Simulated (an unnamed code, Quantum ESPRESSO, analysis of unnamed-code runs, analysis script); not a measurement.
## Where C_N puts its levels in AlN (P6_3mc) (Quantum ESPRESSO)

Aim: transition levels and formation energies of C_N in AlN (P6_3mc), from a cell of 72 host atoms with 1 N taken out and 1 C put in.

Calculated with Quantum ESPRESSO 7.5; Quantum ESPRESSO plane-wave DFT, LDA, GBRV 1.5 LDA potentials.

## 1. The structure

The cell holds 72 atoms: 36 Al, 35 N and 1 C. Its edges and angles: a = 9.267 Å, b = 9.267 Å, c = 9.886 Å, α = 90.0°, β = 90.0°, γ = 120.0°. It derives from AlN (space group P6_3mc). Nearest the centre at fractional (0.556, 0.444, 0.440): C35 at 0.00 Å, Al26 at 1.88 Å, Al58 at 1.88 Å, Al34 at 1.88 Å, Al33 at 1.89 Å, N28 at 3.05 Å, N32 at 3.05 Å, N60 at 3.05 Å.

Coordinates:

```xyz
72
Lattice="9.2665 0.0000 0.0000 -4.6333 8.0251 0.0000 0.0000 0.0000 9.8861" Properties=species:S:1:pos:R:3 pbc="T T T"
Al    1.5444    0.8917    2.4666
Al    0.0000    1.7833    4.9381
N     1.5444    0.8917    4.3548
N     0.0000    1.7833    1.8833
Al    1.5444    0.8917    7.4096
Al    0.0000    1.7833    9.8812
N     1.5444    0.8917    9.2978
N     0.0000    1.7833    6.8263
Al    0.0000    3.5667    2.4666
Al   -1.5444    4.4584    4.9381
N     0.0000    3.5667    4.3548
N    -1.5444    4.4584    1.8833
Al    0.0000    3.5667    7.4096
Al   -1.5444    4.4584    9.8812
N     0.0000    3.5667    9.2978
N    -1.5444    4.4584    6.8263
Al   -1.5444    6.2417    2.4666
Al   -3.0888    7.1334    4.9381
N    -1.5444    6.2417    4.3548
N    -3.0888    7.1334    1.8833
Al   -1.5444    6.2417    7.4096
Al   -3.0888    7.1334    9.8812
N    -1.5444    6.2417    9.2978
N    -3.0888    7.1334    6.8263
Al    4.6333    0.8917    2.4666
Al    3.0888    1.7833    4.9381
N     4.6333    0.8917    4.3548
N     3.0888    1.7833    1.8833
Al    4.6333    0.8917    7.4096
Al    3.0888    1.7833    9.8812
N     4.6333    0.8917    9.2978
N     3.0888    1.7833    6.8263
Al    3.0888    3.5667    2.4666
Al    1.5444    4.4584    4.9381
C     3.0888    3.5667    4.3548
N     1.5444    4.4584    1.8833
Al    3.0888    3.5667    7.4096
Al    1.5444    4.4584    9.8812
N     3.0888    3.5667    9.2978
N     1.5444    4.4584    6.8263
Al    1.5444    6.2417    2.4666
Al    0.0000    7.1334    4.9381
N     1.5444    6.2417    4.3548
N     0.0000    7.1334    1.8833
Al    1.5444    6.2417    7.4096
Al    0.0000    7.1334    9.8812
N     1.5444    6.2417    9.2978
N     0.0000    7.1334    6.8263
Al    7.7221    0.8917    2.4666
Al    6.1777    1.7833    4.9381
N     7.7221    0.8917    4.3548
N     6.1777    1.7833    1.8833
Al    7.7221    0.8917    7.4096
Al    6.1777    1.7833    9.8812
N     7.7221    0.8917    9.2978
N     6.1777    1.7833    6.8263
Al    6.1777    3.5667    2.4666
Al    4.6333    4.4584    4.9381
N     6.1777    3.5667    4.3548
N     4.6333    4.4584    1.8833
Al    6.1777    3.5667    7.4096
Al    4.6333    4.4584    9.8812
N     6.1777    3.5667    9.2978
N     4.6333    4.4584    6.8263
Al    4.6333    6.2417    2.4666
Al    3.0888    7.1334    4.9381
N     4.6333    6.2417    4.3548
N     3.0888    7.1334    1.8833
Al    4.6333    6.2417    7.4096
Al    3.0888    7.1334    9.8812
N     4.6333    6.2417    9.2978
N     3.0888    7.1334    6.8263
```

Screening for the image-charge correction: ε∞ = (4.48, 4.48, 4.71), ε0 = (8.13, 8.13, 9.66), computed on the host (DFPT, PBEsol (unnamed code)).

The cell's shortest repeat is 9.3 Å.

## 2. Quantum ESPRESSO: the charge states

Each charge needs its own total energy at its own relaxed structure. Quantum ESPRESSO starts from the structures that the unnamed code relaxed in the same cell. A uniform background keeps charged cells neutral.

Method: Quantum ESPRESSO plane-wave DFT, LDA, GBRV 1.5 LDA potentials. One state in full; the table below says how the others differ.

pw.in reads:

```
&CONTROL
  calculation = 'relax'
  prefix = 'pwscf'
  outdir = './tmp'
  pseudo_dir = './pseudo'
  tprnfor = .true.
  disk_io = 'low'
  nstep = 70
  forc_conv_thr = 0.00078
  etot_conv_thr = 0.0001
/
&SYSTEM
  ibrav = 0
  nat = 72
  ntyp = 3
  ecutwfc = 40
  ecutrho = 324
  nbnd = 148
  occupations = 'fixed'
  tot_charge = -1
  nosym = .true.
/
&ELECTRONS
  conv_thr = 7d-08
  electron_maxstep = 100
  mixing_beta = 0.5
/
&IONS
  ion_dynamics = 'bfgs'
/
ATOMIC_SPECIES
Al    26.9815 al_lda_v1.uspp.F.UPF
N     14.0070 n_lda_v1.2.uspp.F.UPF
C     12.0110 c_lda_v1.2.uspp.F.UPF
CELL_PARAMETERS angstrom
   9.2665478325    0.0000000855    0.0000000000
  -4.6332739902    8.0250657855    0.0000000000
   0.0000000000    0.0000000000    9.8860872122
ATOMIC_POSITIONS crystal
Al     0.2244808790    0.1120118861    0.2503510719
Al     0.1133723462    0.2232522575    0.4989594771
[... 23 atom lines left out ...]
Al     0.4451687132    0.2223659063    0.5004603923
[... 1 atom line left out ...]
N      0.4446230565    0.2207850524    0.1864551164
[... 3 atom lines left out ...]
N      0.4433648963    0.2181981530    0.6934692884
Al     0.5562578277    0.4446454488    0.2512586018
Al     0.4449974008    0.5559467363    0.5004329443
C      0.5560414984    0.4448614925    0.4428772359
N      0.4446498529    0.5563330329    0.1864901581
Al     0.5562848146    0.4446565889    0.7426917237
[... 2 atom lines left out ...]
N      0.4433148849    0.5575908214    0.6934312006
[... 17 atom lines left out ...]
Al     0.7785504824    0.5557721360    0.5004347833
[... 1 atom line left out ...]
N      0.7801422013    0.5562794461    0.1864643216
[... 3 atom lines left out ...]
N      0.7827576906    0.5576186051    0.6934544688
[... 7 atom lines left out ...]
N      0.7786298068    0.8888775916    0.6904278004
K_POINTS crystal
1
0.25 0.25 0.25 1.0
```

pp_potential.in reads:

```
&INPUTPP
  prefix = 'pwscf'
  outdir = './tmp'
  filplot = 'potential.dat'
  plot_num = 11
/
&PLOT
  nfile = 1
  filepp(1) = 'potential.dat'
  iflag = 3
  output_format = 6
  fileout = 'potential.cube'
/
```

Launch:

```bash
$ OMP_NUM_THREADS=1 mpirun -n 2 pw.x -in pw.in > pw.out
$ OMP_NUM_THREADS=1 mpirun -n 2 pp.x -in pp_potential.in > pp_potential.out
```

The program printed:

```text
[shortened: banners, details of potentials and solvers, and blank lines are left out]
     bravais-lattice index     =            0
     lattice parameter (alat)  =      17.5112  a.u.
     unit-cell volume          =    4961.2100 (a.u.)^3
     number of atoms/cell      =           72
     number of atomic types    =            3
     number of electrons       =       288.00
     number of Kohn-Sham states=          148
     kinetic-energy cutoff     =      40.0000  Ry
     charge density cutoff     =     324.0000  Ry
     scf convergence threshold =      7.0E-08
     mixing beta               =       0.5000
     number of iterations used =            8  plain     mixing
     energy convergence thresh.=      1.0E-04
     force convergence thresh. =      7.8E-04
     Exchange-correlation= SLA  PZ   NOGX NOGC
                           (   1   1   0   0   0   0   0)
     nstep                     =           70
     crystal axes: (cart. coord. in units of alat)
               a(1) = (   1.000000   0.000000   0.000000 )
               a(2) = (  -0.500000   0.866025   0.000000 )
               a(3) = (   0.000000   0.000000   1.066858 )
     PseudoPot. # 1 for Al read from file:
     al_lda_v1.uspp.F.UPF
     Pseudo is Ultrasoft + core correction, Zval =  3.0
[...]
PseudoPot. # 2 for N  read from file:
     n_lda_v1.2.uspp.F.UPF
     Pseudo is Ultrasoft + core correction, Zval =  5.0
     PseudoPot. # 3 for C  read from file:
     c_lda_v1.2.uspp.F.UPF
     Pseudo is Ultrasoft + core correction, Zval =  4.0
     atomic species   valence    mass     pseudopotential
     Al                3.00    26.98150     Al( 1.00)
     N                 5.00    14.00700     N ( 1.00)
     C                 4.00    12.01100     C ( 1.00)
     No symmetry found
     site n.     atom                  positions (alat units)
         1        Al     tau(   1) = (   0.1684749   0.0970051   0.2670889  )
[...]
number of k points=     1
                       cart. coord. in units 2pi/alat
        k(    1) = (   0.2500000   0.4330127   0.2343330), wk =   2.0000000
     Dense  grid:   488579 G-vectors     FFT dimensions: ( 108, 108, 108)
     Smooth grid:   169533 G-vectors     FFT dimensions: (  72,  72,  75)
     starting charge     286.9208, renormalised to     288.0000
     Self-consistent Calculation
     iteration #  1     ecut=    40.00 Ry     beta= 0.50
     total energy              =    -956.89712973 Ry
     estimated scf accuracy    <      21.35158477 Ry
     iteration #  2     ecut=    40.00 Ry     beta= 0.50
[...]
total energy              =    -963.34005598 Ry
     estimated scf accuracy    <       0.00000012 Ry
     iteration # 13     ecut=    40.00 Ry     beta= 0.50
[...]
k = 0.2500 0.4330 0.2343 ( 21203 PWs)   bands (ev):
    -7.8654  -7.5565  -7.4644  -7.3709  -7.1048  -6.9663  -6.6387  -6.6115
[...]
highest occupied, lowest unoccupied level (ev):     7.7418   12.2532
!    total energy              =    -963.34005594 Ry
     estimated scf accuracy    <          6.5E-09 Ry
[...]
convergence has been achieved in  13 iterations
     Forces acting on atoms (cartesian axes, Ry/au):
     atom    1 type  1   force =     0.00006255   -0.00007670    0.00008329
[...]
Total force =     0.002691     Total SCF correction =     0.000057
[...]
bfgs converged in   1 scf cycles and   0 bfgs steps
[...]
End of BFGS Geometry Optimization
     Final energy             =    -963.3400559360 Ry
[...]
ATOMIC_POSITIONS (crystal)
Al               0.2244808790        0.1120118861        0.2503510719
[...]
JOB DONE.
```

Elapsed: 2.2 min, on 2 MPI ranks of Arm Neoverse V1, shared host; peak memory 1.2 GiB; 4.4 min of CPU time.

The runs, on 2 MPI ranks of Arm Neoverse V1, shared host:

```
charge  moment held (μB)                k-points  occupations    outcome  force calls  largest force component (eV/Å)     time
    −1           no spin  one point at (¼, ¼, ¼)        fixed  converged            1                           0.015  2.2 min
    +1           no spin  one point at (¼, ¼, ¼)        fixed  converged            4                           0.019  6.7 min
     0                 1  one point at (¼, ¼, ¼)        fixed  converged            3                          0.0058  8.1 min
```

## 3. Corrections and levels

A charged cell interacts with its periodic copies and the background. The energy of a point charge, screened by the host's static dielectric constant, removes the leading part. The potential at far atoms (Gaussian weight of 0.7 Å), less the host's and less the model's, gives a shift, which enters times the charge.

The host is the defect-free supercell at the same k-points; band edges come from the unit cell, dense mesh. Chemical potentials: Al (fcc), C (diamond) and N (N2 molecule), in the same program.

Quantum ESPRESSO, by state, in eV:

| charge | moment (μB) | energy over the host, electrons at the valence top | point-charge term | shift at far sites | its spread | correction |
| --- | --- | --- | --- | --- | --- | --- |
| −1 | 0 | 123.225 | 0.265 | 0.001 | 0.033 | 0.264 |
| 0 | 1 | 122.635 | 0.000 | -0.038 | 0.025 | 0.000 |
| +1 | 0 | 122.585 | 0.265 | -0.102 | 0.056 | 0.163 |

Potentials at atomic sites for charge −1, some of the atoms:

```
atom  distance from the model charge, at the starting site (Å)  potential less the host's (eV)  point-charge model (eV)
Al33                                                     1.871                           0.579                    0.431
 N36                                                     3.083                           0.120                    0.067
 N64                                                     3.095                           0.009                    0.064
 N59                                                     3.115                           0.057                    0.048
 Al1                                                     3.603                          -0.020                   -0.008
Al57                                                     3.613                          -0.022                   -0.009
 N52                                                     4.342                          -0.062                   -0.065
Al29                                                     4.353                          -0.103                   -0.065
Al62                                                     4.731                          -0.041                   -0.063
 N12                                                     5.319                          -0.051                   -0.087
 N24                                                     5.327                          -0.117                   -0.087
Al54                                                     5.628                          -0.142                   -0.113
 N31                                                     5.832                          -0.119                   -0.105
Al21                                                     6.160                          -0.142                   -0.111
 N55                                                     7.280                          -0.123                   -0.132
```

Levels between the charges obtained, the lowest state of each, in eV from the valence top:

| level | corrected | uncorrected |
| --- | --- | --- |
| (+1/0) | -0.113 | 0.051 |
| (0/−1) | 0.854 | 0.590 |

Limit set by the element alone; other compounds of these elements are not counted. Chemical potentials from the elements' reference states: Al 0.00 eV, N -3.44 eV, C 0.00 eV. Formation energy by charge state (Al-rich; gap 4.39 eV):

| charge | at valence top (eV) | at conduction bottom (eV) | correction included (eV) |
| --- | --- | --- | --- |
| +1 | 2.34 | 6.73 | 0.16 |
| 0 | 2.23 | 2.23 | 0.00 |
| −1 | 3.08 | -1.31 | 0.26 |

Fermi level (eV), lowest formation energy (eV) and a bar from the least value:
```
     0.00       2.23 ##############################
     0.40       2.23 ##############################
     0.80       2.23 ##############################
     1.20       1.88 ###########################
     1.59       1.49 ########################
     1.99       1.09 ####################
     2.39       0.69 #################
     2.79       0.29 ##############
     3.19      -0.11 ##########
     3.59      -0.51 #######
     3.99      -0.91 ###
     4.39      -1.31
```

Limit set by the element alone; other compounds of these elements are not counted. Chemical potentials from the elements' reference states: N 0.00 eV, Al -3.44 eV, C 0.00 eV. Formation energies (N-rich), with the Fermi level at the valence top and at the conduction bottom (gap 4.39 eV):

| charge | at valence top (eV) | at conduction bottom (eV) | correction included (eV) |
| --- | --- | --- | --- |
| +1 | 5.77 | 10.16 | 0.16 |
| 0 | 5.66 | 5.66 | 0.00 |
| −1 | 6.52 | 2.13 | 0.26 |

| Fermi level (eV) | lowest formation energy (eV) |
| --- | --- |
| 0.00 | 5.66 |
| 0.40 | 5.66 |
| 0.80 | 5.66 |
| 1.20 | 5.32 |
| 1.59 | 4.92 |
| 1.99 | 4.52 |
| 2.39 | 4.12 |
| 2.79 | 3.72 |
| 3.19 | 3.32 |
| 3.59 | 2.93 |
| 3.99 | 2.53 |
| 4.39 | 2.13 |

## 4. What came out

- gap of the host: 4.39 eV
- level (0/minus 1): 0.85 eV above the valence top
- formation energy at charge 0, Fermi level at the valence top, the exchanged atoms from their elements: 5.66 eV
- formation energy at charge minus 1, Fermi level at the valence top, the exchanged atoms from their elements: 6.52 eV

**Reading.** With Quantum ESPRESSO, C_N has (0/−1) at 0.85 eV above the valence top, in a gap of 4.39 eV (charges −1 to +1 were run). The largest correction, 0.264 eV at charge −1, is 0.265 eV from the point charge and -0.001 eV from the shift. Of the steps between neighbouring charges, (+1/0) (-0.11 eV) lies outside the gap. Where such a step puts a carrier into a host band, it costs more at these k-points than at the band edge (no band-filling term is applied), and its value means little; where the carrier stays bound, the too small gap or a large relaxation puts the step outside. At this k-point the host supercell misses the unit cell's energy on a dense mesh by 0.016 eV an atom, so the levels may move on a mesh. At charge +1 filled and empty levels lie within 0.3 eV and only the state without spin was run, so a spin-aligned state could be lower. Under Al-rich conditions the lowest formation energy of the charges run is negative for Fermi levels from 3.08 to 4.39 eV. The foreign element is taken from its own standard phase; compounds that it forms with the host's elements would lower its chemical potential, for oxides and fluorides by several eV, and raise these energies as much. The elemental reference is the N2 molecule, taken at 0 K, with no correction of the binding and no zero-point energy. Limits: one k-point off the zone centre stands for the whole zone; LDA makes the gap too small and tends to spread out bound carriers.

[Logs are printed without paths, hosts, clocks, repeated set-up lines and the standing remarks that a program may print on its own settings, such as how far it seeks lower states.]

[Hosts, paths, dates, database ids (printed as entryN), source tags and the programs' standing remarks are cut or masked in the printed files.]

[Where a table of states has a column of steps, it counts the stored structures, which are thinned; the runs took as many ionic steps or more.]

[For some hosts the program warned that the k-mesh of the response run may be too coarse for force constants and the static dielectric constant; such warnings are not shown here.]
